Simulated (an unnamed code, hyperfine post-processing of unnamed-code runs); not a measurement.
# A contact shift by hand: 7Li in Li2TiFeO4

A spin-polarised calculation (DFT, PBEsol+U, plane-wave PAW, default files (PAW set soft_2), collinear spin, scalar-relativistic; the unnamed code) with all Fe moments parallel (S = 2 each) puts a spin density ρ↑ − ρ↓ of 0.02996 e/Å³, counted along the moments, at one Li nucleus (8 Fe through links of 89° (4) and 168 to 172° (6)). Take g = 2, spin-only moments and Θ = 0 K (a pure Curie law); γ/2π of 7Li is 16.5483 MHz/T.

**Task.** Find the contact field, the hyperfine constant and the contact shift at 298 K and 360 K, supposing that the crystal is a paramagnet with these local moments at both.

1. A spin density ρ_s carries a moment density μB ρ_s, and the contact field is B_c = (2μ₀/3) μB ρ_s. For 1 e/Å³ that is 7.769 T, so B_c = 0.2328 T.

2. With H = A S·I summed over the ions, A = γB_c/(2πS) = 16.5483 × 0.2328 / 2 = 1.93 MHz.

3. In a field B0 the paramagnet reaches only a fraction of saturation, M/M_sat = g μB (S + 1) B0 / [3 k_B (T − Θ)]. At 298 K this is 4.5081e-03 per tesla, or 1.06 % at 2.35 T.

4. The shift is that fraction of B_c over B0, so B0 drops out: δ = 0.2328 × 4.5081e-03 × 10⁶ = 1050 ppm at 298 K.

5. At 360 K it scales by (298 − Θ)/(360 − Θ) = 0.828, to 869 ppm.

6. The sign says that the spin at the nucleus is parallel to the Fe moments, as where half-filled orbitals delocalise onto the site. Over this level and the 1 other of the session's ladder with the same moment and an open gap (any hybrids aside), the field runs from 0.233 to 0.255 T. Spin flips in this cell gave a rough Θ of -66 K, not relied on, which would scale the first shift by 0.82. Orbital and pseudocontact parts are not included.

The run (unnamed code, SCF and fields at the nuclei, PBEsol+U, spin-polarised, Li2TiFeO4, 16 atoms, k-mesh 5×5×5, cutoff 420 eV) took 46 s on 4 threads of Arm Neoverse V2, shared host.

[Hosts, paths, dates, database ids (printed as entryN), source tags and the programs' standing remarks are cut or masked in the printed files.]
